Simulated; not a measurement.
# The valence band of Tm as photoemission sees it

Wanted: projected DOS of Tm, weighted into photoemission and X-ray emission spectra, at several levels of theory.

Method: DFT, PBE, plane-wave PAW, default files, scalar-relativistic, in the first sound run; inputs show where later runs differ.

Most raw output is cut from this account.

In doubt: a part-filled 4f shell, where there is one, can sit in one of many states, so energies may not be the lowest and differences between runs may mislead.

## (1) The starting structure

Symmetry: P6_3/mmc, No. 194, hexagonal system. The conventional cell has a = 3.538 Å, b = 3.538 Å, c = 5.555 Å, α = 90.00°, β = 90.00°, γ = 120.00°. Tm has 12 Tm at 3.45 to 3.54 Å nearest.

Coordinates:

```cif
data_structure
_symmetry_space_group_name_H-M 'P6_3/mmc'
_symmetry_Int_Tables_number 194
_cell_length_a 3.5375
_cell_length_b 3.5375
_cell_length_c 5.5546
_cell_angle_alpha 90.000
_cell_angle_beta 90.000
_cell_angle_gamma 120.000
_cell_volume 60.20
loop_
_atom_site_label
_atom_site_type_symbol
_atom_site_symmetry_multiplicity
_atom_site_Wyckoff_symbol
_atom_site_fract_x
_atom_site_fract_y
_atom_site_fract_z
_atom_site_occupancy
Tm1 Tm 2 c 0.66667 0.33333 0.75000 1
```

## (2) Self-consistent run, DOS and bands

First the ground state, then the DOS by atom and shell, which the cross sections turn into spectra. The DOS is taken on a denser mesh than the density.

input.yaml

```yaml
crystal:
  lattice:
    - [3.5375, 0.0, 0.0]
    - [-1.76875, 3.0635648659, 0.0]
    - [0.0, 0.0, 5.5546]
  atoms:
    - { symbol: Tm, position: [0.6666666667, 0.3333333333, 0.75], spin: 2.0 }
    - { symbol: Tm, position: [0.3333333333, 0.6666666667, 0.25], spin: 2.0 }
magnetization:
  spin_polarized: true
kpoints:
  mp_grid: { grid: [12, 12, 8] }
  band_path:
    path:
      - [[0.0, 0.0, 0.0], [0.5, 0.0, 0.0], [0.333333, 0.333333, 0.0], [0.0, 0.0, 0.0], [0.0, 0.0, 0.5], [0.5, 0.0, 0.5], [0.333333, 0.333333, 0.5], [0.0, 0.0, 0.5]]
      - [[0.5, 0.0, 0.5], [0.5, 0.0, 0.0]]
      - [[0.333333, 0.333333, 0.5], [0.333333, 0.333333, 0.0]]
    npoints: 10
scf:
  occupations: { method: fermi_dirac, width: 0.05 }
  n_extra_bands: 8
hamiltonian:
  xc: pbe
  pseudopotentials: { kind: paw }
output:
  forces: true
  stress: true
  dos:
    projected: true
    de: 0.05
    e_range: [-30, 12]
    nscf_kmesh: { grid: [24, 24, 12] }
  fatbands: true
```

The run is started by

```bash
$ dft run input.yaml --threads 2 --pin off --max-ram 4096MiB --backend cpu --events-out ev --progress --plain --runs-dir out
```

The job ended after 6.4 min (2 threads of Arm Neoverse V1, shared host; peak memory 2.7 GiB; 13 min of CPU time).

Numbers from this step:

```yaml
free_energy: -25823.0589 eV
energy_at_zero_smearing: -25822.9833 eV
smearing_term_ts: 0.1512 eV
fermi_energy: 12.53 eV
magnetization: 2.285 μB
absolute_magnetization: 2.873 μB
site_moments: 1.229, 1.229 μB
symmetry_operations: 4
pressure: 3.472 GPa
zero_of_energy: Fermi level
share_of_occupied_states_in_no_projected_shell: 8.00e-4 of the occupied states in the window
dos_at_the_fermi_level: 24.68 states/eV/cell
```

Electronic bands along the path, in eV, zero at the Fermi level; # counts the bands kept:

```
    point  up #15  up #16  up #17  up #18  down #13  down #14  down #15  down #16
        Γ   -1.09   -1.08    1.36    2.81     -0.08     -0.05     -0.02      0.01
  halfway   -1.06   -0.48    0.44    1.11     -0.02     -0.01      0.00      0.02
        M   -1.05   -0.81   -0.33    0.39      0.00      0.01      0.05      0.05
  halfway   -1.00   -0.44   -0.23    0.23      0.00      0.01      0.04      0.06
        K   -0.25   -0.24   -0.15   -0.08     -0.05     -0.04      0.05      0.06
  halfway   -1.08   -0.11    0.29    0.77     -0.05      0.00      0.03      0.07
        Γ   -1.09   -1.08    1.36    2.81     -0.08     -0.05     -0.02      0.01
  halfway   -1.08   -1.07    1.31    2.63     -0.06     -0.03     -0.02      0.02
        A   -1.08   -1.07    1.84    1.84     -0.04     -0.02     -0.01      0.03
  halfway   -1.10   -1.08    1.13    1.14     -0.06     -0.01      0.02      0.04
        L   -1.12   -1.11    0.77    0.78     -0.04      0.03      0.03      0.05
  halfway   -0.94   -0.91    0.96    0.97     -0.05      0.01      0.05      0.07
        H    0.10    0.10    0.12    0.13     -0.07     -0.04      0.29      0.29
  halfway   -1.11   -1.09    1.03    1.04     -0.06     -0.01      0.03      0.03
        A   -1.08   -1.07    1.84    1.84     -0.04     -0.02     -0.01      0.03
jump to L   -1.12   -1.11    0.77    0.78     -0.04      0.03      0.03      0.05
  halfway   -1.07   -0.92    0.25    0.41     -0.03      0.01      0.05      0.05
        M   -1.05   -0.81   -0.33    0.39      0.00      0.01      0.05      0.05
jump to H    0.10    0.10    0.12    0.13     -0.07     -0.04      0.29      0.29
  halfway   -0.09   -0.09   -0.02    0.00     -0.06     -0.03      0.12      0.16
        K   -0.25   -0.24   -0.15   -0.08     -0.05     -0.04      0.05      0.06
```

Of the projections kept (Tm s, Tm d, Tm f, not projected), the largest for each band there; the rest of the weight can lie on other orbitals:

```csv
point,up #15,up #16,up #17,up #18,down #13,down #14,down #15,down #16
Γ,Tm f 1.00,Tm f 1.00,not projected 1.00,Tm d 1.00,Tm f 0.99,Tm f 0.96,Tm f 1.00,Tm f 1.00
M,Tm f 1.00,Tm d 0.78,Tm d 0.95,Tm d 0.70,Tm f 1.00,Tm f 0.99,Tm f 1.00,Tm f 0.79
K,Tm d 0.84,Tm d 0.84,Tm d 0.95,Tm d 0.94,Tm f 0.98,Tm f 0.96,Tm f 1.00,Tm f 0.98
Γ,Tm f 1.00,Tm f 1.00,not projected 1.00,Tm d 1.00,Tm f 0.99,Tm f 0.96,Tm f 1.00,Tm f 1.00
A,Tm f 1.00,Tm f 1.00,Tm d 0.62,Tm d 0.62,Tm f 0.99,Tm f 0.99,Tm f 1.00,Tm f 1.00
L,Tm f 0.94,Tm f 1.00,Tm d 0.87,Tm d 0.87,Tm f 0.96,Tm f 1.00,Tm f 1.00,Tm f 0.99
```

The DOS has structure finer than the step of the table below, so its rows give means over 1 eV, whole bins alone (the curve runs from -25.4 to 3.48 eV). Peaks (eV: height): total -23.4: 24.4, -1.6: 34.0, -1.1: 42.8, -0.5: 44.2; Tm 4f -1.6: 32.4, -1.1: 41.6, -0.5: 42.5, 0.0: 21.8; Tm 5d -0.1: 2.63, 0.8: 3.45, 2.0: 3.48, 3.2: 3.13; Tm 6s -1.7: 0.386, 0.8: 0.158, 2.0: 0.344, 2.6: 0.301; Tm 6p* -0.1: 0.123, 0.8: 0.222, 2.1: 0.408.

* holds the states left over by the projection beside any projected weight of its own. The DOS by E, zero at the Fermi level; means over each step; values in states/eV/cell:

| E (eV) | total | Tm 4f | Tm 5d | Tm 6s | Tm 6p* | Tm 5p |
| --- | --- | --- | --- | --- | --- | --- |
| -24 | 4.19 | 0.00108 | 0.0981 | 0.0232 | 0 | 4.06 |
| -23 | 7.81 | 0.00183 | 0.0898 | 0.0203 | 0 | 7.70 |
| -22 | 0 | 0 | 0 | 0 | 0 | 0 |
| -21 | 0 | 0 | 0 | 0 | 0 | 0 |
| -20 | 0 | 0 | 0 | 0 | 0 | 0 |
| -19 | 0 | 0 | 0 | 0 | 0 | 0 |
| -18 | 0 | 0 | 0 | 0 | 0 | 0 |
| -17 | 0 | 0 | 0 | 0 | 0 | 0 |
| -16 | 0 | 0 | 0 | 0 | 0 | 0 |
| -15 | 0 | 0 | 0 | 0 | 0 | 0 |
| -14 | 0 | 0 | 0 | 0 | 0 | 0 |
| -13 | 0 | 0 | 0 | 0 | 0 | 0 |
| -12 | 0 | 0 | 0 | 0 | 0 | 0 |
| -11 | 0 | 0 | 0 | 0 | 0 | 0 |
| -10 | 0 | 0 | 0 | 0 | 0 | 0 |
| -9 | 0 | 0 | 0 | 0 | 0 | 0 |
| -8 | 0 | 0 | 0 | 0 | 0 | 0 |
| -7 | 0 | 0 | 0 | 0 | 0 | 0 |
| -6 | 0 | 0 | 0 | 2.1e-6 | 0 | 0 |
| -5 | 0.111 | 0 | 0.00700 | 0.103 | 0.00147 | 0 |
| -4 | 0.306 | 2.1e-4 | 0.0703 | 0.227 | 0.00835 | 0 |
| -3 | 0.533 | 0.00233 | 0.224 | 0.288 | 0.0186 | 0 |
| -2 | 6.07 | 4.90 | 0.789 | 0.340 | 0.0379 | 0 |
| -1 | 15.2 | 13.8 | 1.21 | 0.190 | 0.0461 | 0 |
| 0 | 11.2 | 9.06 | 2.00 | 0.0962 | 0.0822 | 0 |
| 1 | 2.45 | 0.178 | 2.04 | 0.107 | 0.123 | 0 |
| 2 | 3.07 | 0.0429 | 2.64 | 0.198 | 0.190 | 0 |

Simulated valence spectra by photon energy, shown to 13 eV, since a deeper line would dwarf them at some energies; the 100 % can be that line's tail at the edge; this run's widths, added to any smearing of the DOS itself: Gaussian 0.1 eV, Lorentzian 0.05 eV plus 0.03 an eV of depth. The intensity by binding energy, zero at the Fermi level; values in % of the maximum within 13 eV:

```csv
binding energy (eV),21.2 eV,150 eV,1486.7 eV,5950 eV,8047.8 eV
-1.0,0.582,0.332,0.338,0.392,0.434
-0.5,1.38,0.780,0.790,0.863,0.916
0.0,50.1,31.4,31.6,32.6,33.0
0.5,95.1,87.1,87.3,88.0,88.2
1.0,55.5,32.1,32.4,33.8,34.5
1.5,64.8,52.8,53.0,54.0,54.7
2.0,25.6,2.99,3.23,4.76,5.81
2.5,12.5,0.719,0.857,1.88,2.65
3.0,7.46,0.343,0.435,1.22,1.86
3.5,4.48,0.205,0.269,0.893,1.43
4.0,2.49,0.137,0.181,0.676,1.13
4.5,1.14,0.0987,0.127,0.504,0.861
5.0,0.389,0.0737,0.0898,0.335,0.570
5.5,0.169,0.0561,0.0637,0.167,0.259
6.0,0.118,0.0451,0.0517,0.141,0.217
6.5,0.0903,0.0373,0.0438,0.133,0.210
7.0,0.0723,0.0314,0.0381,0.130,0.209
7.5,0.0596,0.0268,0.0338,0.131,0.213
8.0,0.0501,0.0233,0.0306,0.133,0.220
8.5,0.0428,0.0205,0.0282,0.136,0.229
9.0,0.0370,0.0182,0.0264,0.142,0.240
9.5,0.0324,0.0164,0.0251,0.148,0.254
10.0,0.0286,0.0148,0.0242,0.156,0.270
10.5,0.0254,0.0136,0.0236,0.166,0.288
11.0,0.0227,0.0125,0.0234,0.177,0.309
11.5,-,0.0117,0.0235,0.190,0.333
12.0,-,0.0110,0.0238,0.205,0.361
12.5,-,0.0104,0.0244,0.223,0.393
```

Maxima picked by a test of local sharpness, so broad peaks and shoulders can be missing; peaks within 0.45 eV of a curve's cut are left out. Valence peaks, by row:

```csv
photon energy (eV),binding energy (eV),height (% of the maximum within 13 eV),main shell,its share (%)
21.2,1.6,73.84,Tm 4f,49.94
21.2,1.15,88.74,Tm 4f,61.59
21.2,0.5,100,Tm 4f,52.9
21.2,0.15,96.17,Tm 5d,78.5
150,1.6,67.49,Tm 4f,99.96
150,1.15,100,Tm 4f,99.98
150,0.5,96.8,Tm 4f,99.97
150,0.1,44.39,Tm 4f,99.91
1487,23.4,10.32,Tm 5p,99.52
1487,1.6,67.63,Tm 4f,99.41
1487,1.15,100,Tm 4f,99.64
1487,0.5,96.93,Tm 4f,99.5
1487,0.1,44.88,Tm 4f,98.49
5950,23.4,136.2,Tm 5p,99.81
5950,1.6,68.5,Tm 4f,96.37
5950,1.15,100,Tm 4f,97.84
5950,0.5,97.42,Tm 4f,97.21
5950,0.1,47.13,Tm 4f,92.09
8048,23.4,244.1,Tm 5p,99.84
8048,1.6,69.08,Tm 4f,94.54
8048,1.15,100,Tm 4f,96.78
8048,0.5,97.6,Tm 4f,95.98
8048,0.1,48.22,Tm 4f,89.04
```

Window up to 3.5 eV. Shell moments, by row:

```
element  shell  occupied states an atom  centre of occupied part (eV)  rms width of occupied part (eV)  centre up to the window's top (eV)  rms width up to the window's top (eV)
     Tm     6s                   0.6209                        -3.362                            4.037                               -1.91                                  4.179
     Tm     5p                    5.882                         -23.4                           0.2489                               -23.4                                 0.2489
     Tm    6p*                  0.07538                        -1.468                            1.137                              0.8972                                  1.683
     Tm     5d                     1.74                         -2.38                             5.13                              0.6041                                  3.495
     Tm     4f                    12.68                       -0.9193                           0.5715                             -0.8181                                 0.6386
```

Table of broadened DOS, unweighted empty DOS by E, zero at the Fermi level; read off at these points:

E (eV), broadened DOS, unweighted empty DOS (states/eV/cell) and a bar:
```
    -0.93       0.00 
    -0.72       0.01 
    -0.53       0.14 #
    -0.42       0.43 ##
    -0.23       2.15 ############
    -0.03       4.79 ##########################
     0.07       5.46 ##############################
     0.17       5.37 ##############################
     0.38       4.17 #######################
     0.47       3.75 #####################
     0.68       3.39 ###################
     0.88       2.88 ################
     1.07       2.13 ############
     1.27       1.65 #########
     1.48       1.65 #########
     1.57       1.84 ##########
     1.77       2.57 ##############
     1.98       3.39 ###################
     2.17       3.66 ####################
     2.38       3.41 ###################
     2.48       3.23 ##################
     2.67       2.97 ################
     2.88       2.91 ################
```

The spectra weight each projected shell by its atomic cross section (Dirac–Hartree–Slater) and angular factor, for unpolarised light with the analyser at 54.7° from the beam. Broadening, on top of any smearing of the DOS itself: a Gaussian of 0.1 eV and a Lorentzian of 0.05 eV plus 0.03 times the binding energy (full widths), Fermi edge at 77 K. Curves are cut 10 eV under the photon energy, above any shell that the free atom's threshold puts out of reach, or at the lower edge of the window: 11.2 eV at 21.2 eV, 25.4 eV at 150 eV, 25.4 eV at 1486.7 eV, 25.4 eV at 5950 eV and 25.4 eV at 8047.8 eV. A star in tables and legends marks shells that hold the states left over by the projection (0.1 % of the filled ones), a stand-in for orbitals that the files don't project on. Dipole terms alone, which is rough above 3 keV; no background, satellites or final-state effects.

How the area divides among the shells (%):

| shell | 21.2 eV | 150 eV | 1486.7 eV | 5950 eV | 8047.8 eV |
| --- | --- | --- | --- | --- | --- |
| Tm 5p | 0.0 | 2.6 | 15.3 | 69.3 | 79.6 |
| Tm 5d | 69.4 | 0.1 | 1.1 | 2.0 | 1.7 |
| Tm 4f | 30.2 | 97.3 | 83.5 | 28.1 | 17.8 |

At this lattice the functional leaves a pressure of 3.5 GPa, which widens the bands against the functional's own equilibrium. At the Fermi level the DOS is 24.68 states/eV a cell, and on the broadened curves Tm 4f holds 92 % of the total there.

## (3) With spin–orbit coupling

This step: DFT, PBE, plane-wave PAW, default files, with spin-orbit coupling.

Spin–orbit coupling splits and shifts levels of heavy atoms, so the bands are solved again with spinors.

Changes to input.yaml since step 2:

```diff
@@ -6,6 +6,7 @@
   atoms:
-    - { symbol: Tm, position: [0.6666666667, 0.3333333333, 0.75], spin: 2.0 }
-    - { symbol: Tm, position: [0.3333333333, 0.6666666667, 0.25], spin: 2.0 }
+    - { symbol: Tm, position: [0.6666666667, 0.3333333333, 0.75], spin: 2.0, spin_axis: [0, 0, 1] }
+    - { symbol: Tm, position: [0.3333333333, 0.6666666667, 0.25], spin: 2.0, spin_axis: [0, 0, 1] }
 magnetization:
-  spin_polarized: true
+  noncollinear: true
+  spin_orbit: true
 kpoints:
@@ -20,6 +21,6 @@
   occupations: { method: fermi_dirac, width: 0.05 }
-  n_extra_bands: 8
+  n_extra_bands: 16
 hamiltonian:
   xc: pbe
-  pseudopotentials: { kind: paw }
+  pseudopotentials: { kind: paw_fr }
 output:
@@ -32,2 +33,3 @@
     nscf_kmesh: { grid: [24, 24, 12] }
+    method: { smearing: { sigma: 0.08, scheme: gaussian } }
   fatbands: true
```

Wall time 13 min (2 threads); peak memory 1.5 GiB; 26 min of CPU time.

Numbers from this step:

| Property | Result |
| --- | --- |
| free energy | -25853.4444 eV |
| energy at zero smearing | -25853.3892 eV |
| smearing term TS | 0.1103 eV |
| Fermi energy | 12.57 eV |
| magnetization | 1.849 μB |
| absolute magnetization | 2.349 μB |
| symmetry operations | 12 |
| pressure | 3.235 GPa |
| DOS at the Fermi level | 13.74 states/eV/cell |

Electronic bands along the path, in eV, zero at the Fermi level; # counts the bands kept:

```csv
point,#27,#28,#29,#30,#31,#32,#33,#34
Γ,-0.25,-0.20,-0.03,-0.01,0.10,0.16,1.21,1.23
halfway,-0.25,-0.21,-0.10,-0.02,0.12,0.15,0.34,0.35
M,-0.32,-0.23,-0.22,-0.19,-0.09,0.00,0.09,0.14
halfway,-0.31,-0.22,-0.20,-0.15,-0.09,0.01,0.06,0.09
K,-0.24,-0.23,-0.20,-0.18,-0.17,-0.04,0.02,0.02
halfway,-0.24,-0.21,-0.12,-0.02,0.11,0.15,0.24,0.25
Γ,-0.25,-0.20,-0.03,-0.01,0.10,0.16,1.21,1.23
halfway,-0.24,-0.19,-0.02,-0.01,0.12,0.16,1.15,1.19
A,-0.20,-0.20,-0.02,-0.02,0.15,0.15,1.67,1.67
halfway,-0.23,-0.23,-0.05,-0.05,0.12,0.12,0.98,0.98
L,-0.24,-0.24,-0.01,-0.01,0.09,0.09,0.59,0.59
halfway,-0.24,-0.24,-0.02,0.01,0.07,0.09,0.68,0.72
H,-0.07,-0.05,-0.05,0.09,0.15,0.16,0.17,0.19
halfway,-0.24,-0.23,-0.06,-0.05,0.10,0.12,0.85,0.91
A,-0.20,-0.20,-0.02,-0.02,0.15,0.15,1.67,1.67
jump to L,-0.24,-0.24,-0.01,-0.01,0.09,0.09,0.59,0.59
halfway,-0.24,-0.23,-0.03,-0.03,0.06,0.06,0.14,0.17
M,-0.32,-0.23,-0.22,-0.19,-0.09,0.00,0.09,0.14
jump to H,-0.07,-0.05,-0.05,0.09,0.15,0.16,0.17,0.19
halfway,-0.20,-0.16,-0.14,-0.12,0.01,0.03,0.05,0.05
K,-0.24,-0.23,-0.20,-0.18,-0.17,-0.04,0.02,0.02
```

Of the projections kept (Tm s, Tm d, Tm f, not projected), the largest for each band there; the rest of the weight can lie on other orbitals:

```csv
point,#27,#28,#29,#30,#31,#32,#33,#34
Γ,Tm f 0.98,Tm f 1.00,Tm f 1.00,Tm f 1.00,Tm f 1.00,Tm f 0.99,not projected 0.98,not projected 0.99
M,Tm f 0.99,Tm f 0.71,Tm f 0.99,Tm f 0.93,Tm f 0.74,Tm f 1.00,Tm f 0.99,Tm f 0.96
K,Tm f 0.99,Tm f 0.90,Tm d 0.70,Tm d 0.93,Tm d 0.76,Tm d 0.57,Tm f 0.99,Tm f 0.96
Γ,Tm f 0.98,Tm f 1.00,Tm f 1.00,Tm f 1.00,Tm f 1.00,Tm f 0.99,not projected 0.98,not projected 0.99
A,Tm f 0.99,Tm f 0.99,Tm f 1.00,Tm f 1.00,Tm f 1.00,Tm f 1.00,Tm d 0.61,Tm d 0.61
L,Tm f 0.97,Tm f 0.97,Tm f 0.98,Tm f 0.98,Tm f 0.99,Tm f 0.99,Tm d 0.83,Tm d 0.83
```

The DOS has structure finer than the step of the table below, so its rows give means over 2 eV, whole bins alone (the curve runs from -29.6 to 3.48 eV). Peaks (eV: height): total -2.0: 28.3, -1.7: 19.3, -0.8: 16.7, -0.3: 17.2; Tm 4f -2.0: 27.0, -1.7: 17.7, -0.8: 15.1, -0.3: 15.3; Tm 5d 0.7: 3.14, 2.0: 3.50, 3.1: 2.99; Tm 6s -3.5: 0.303, -2.6: 0.357, -1.8: 0.393, 1.9: 0.307; Tm 6p* 0.7: 0.204, 2.0: 0.383.

* holds the states left over by the projection beside any projected weight of its own. DOS against E, zero at the Fermi level; means over each step; values in states/eV/cell:

| E (eV) | total | Tm 4f | Tm 5d | Tm 6s | Tm 6p* | Tm 5p |
| --- | --- | --- | --- | --- | --- | --- |
| -28 | 2.00 | 3.7e-4 | 0.0237 | 0.00513 | 0 | 1.97 |
| -26 | 0 | 0 | 0 | 0 | 0 | 0 |
| -24 | 0 | 0 | 0 | 0 | 0 | 0 |
| -22 | 4.00 | 0.00110 | 0.0693 | 0.0167 | 0 | 3.91 |
| -20 | 0 | 0 | 0 | 0 | 0 | 0 |
| -18 | 0 | 0 | 0 | 0 | 0 | 0 |
| -16 | 0 | 0 | 0 | 0 | 0 | 0 |
| -14 | 0 | 0 | 0 | 0 | 0 | 0 |
| -12 | 0 | 0 | 0 | 0 | 0 | 0 |
| -10 | 0 | 0 | 0 | 0 | 0 | 0 |
| -8 | 0 | 0 | 0 | 0 | 0 | 0 |
| -6 | 0.0177 | 0 | 3.3e-4 | 0.0172 | 1.3e-4 | 0 |
| -4 | 0.327 | 5.8e-4 | 0.0887 | 0.228 | 0.00945 | 0 |
| -2 | 7.64 | 6.52 | 0.783 | 0.298 | 0.0366 | 0 |
| 0 | 9.69 | 7.43 | 2.05 | 0.114 | 0.0977 | 0 |
| 2 | 2.69 | 0.0348 | 2.35 | 0.165 | 0.136 | 0 |

Side by side:

| quantity | this run | base run | difference |
| --- | --- | --- | --- |
| DOS at the Fermi level (states/eV/cell) | 13.735 | 24.684 | -10.9 |

## (4) Antiparallel moments

This step: DFT, PBE, plane-wave PAW, default files, scalar-relativistic.

The spectrum can hang on the magnetic order, so an antiparallel start is tried.

input.yaml

```yaml
crystal:
  lattice:
    - [3.5375, 0.0, 0.0]
    - [-1.76875, 3.0635648659, 0.0]
    - [0.0, 0.0, 5.5546]
  atoms:
    - { symbol: Tm, position: [0.6666666667, 0.3333333333, 0.75], spin: 2.0 }
    - { symbol: Tm, position: [0.3333333333, 0.6666666667, 0.25], spin: -2.0 }
magnetization:
  spin_polarized: true
kpoints:
  mp_grid: { grid: [12, 12, 8] }
  band_path:
    path:
      - [[0.0, 0.0, 0.0], [0.5, 0.0, 0.0], [0.333333, 0.333333, 0.0], [0.0, 0.0, 0.0], [0.0, 0.0, 0.5], [0.5, 0.0, 0.5], [0.333333, 0.333333, 0.5], [0.0, 0.0, 0.5]]
      - [[0.5, 0.0, 0.5], [0.5, 0.0, 0.0]]
      - [[0.333333, 0.333333, 0.5], [0.333333, 0.333333, 0.0]]
    npoints: 10
scf:
  occupations: { method: fermi_dirac, width: 0.05 }
  n_extra_bands: 8
hamiltonian:
  xc: pbe
  pseudopotentials: { kind: paw }
output:
  forces: true
  stress: true
  dos:
    projected: true
    de: 0.05
    e_range: [-30, 12]
    nscf_kmesh: { grid: [24, 24, 12] }
  fatbands: true
```

Wall time 16 min (2 threads); peak memory 2.7 GiB.

The run was cut off at the time limit after its SCF cycle had converged; no result of it is taken.

[end of part 1 of 2]

[Logs are printed without paths, hosts, clocks, repeated set-up lines and the standing remarks that a program may print on its own settings, such as how far it seeks lower states.]

[Hosts, paths, dates, database ids (printed as entryN), source tags and the programs' standing remarks are cut or masked in the printed files.]

[Maps of the electrostatic potential energy from the program leave out the sawtooth potential of an applied field or a dipole correction, so their vacuum need not be flat; work functions include it.]

[Peak lists hold at most the 14 tallest peaks of each spectrum; further lines can be left out.]
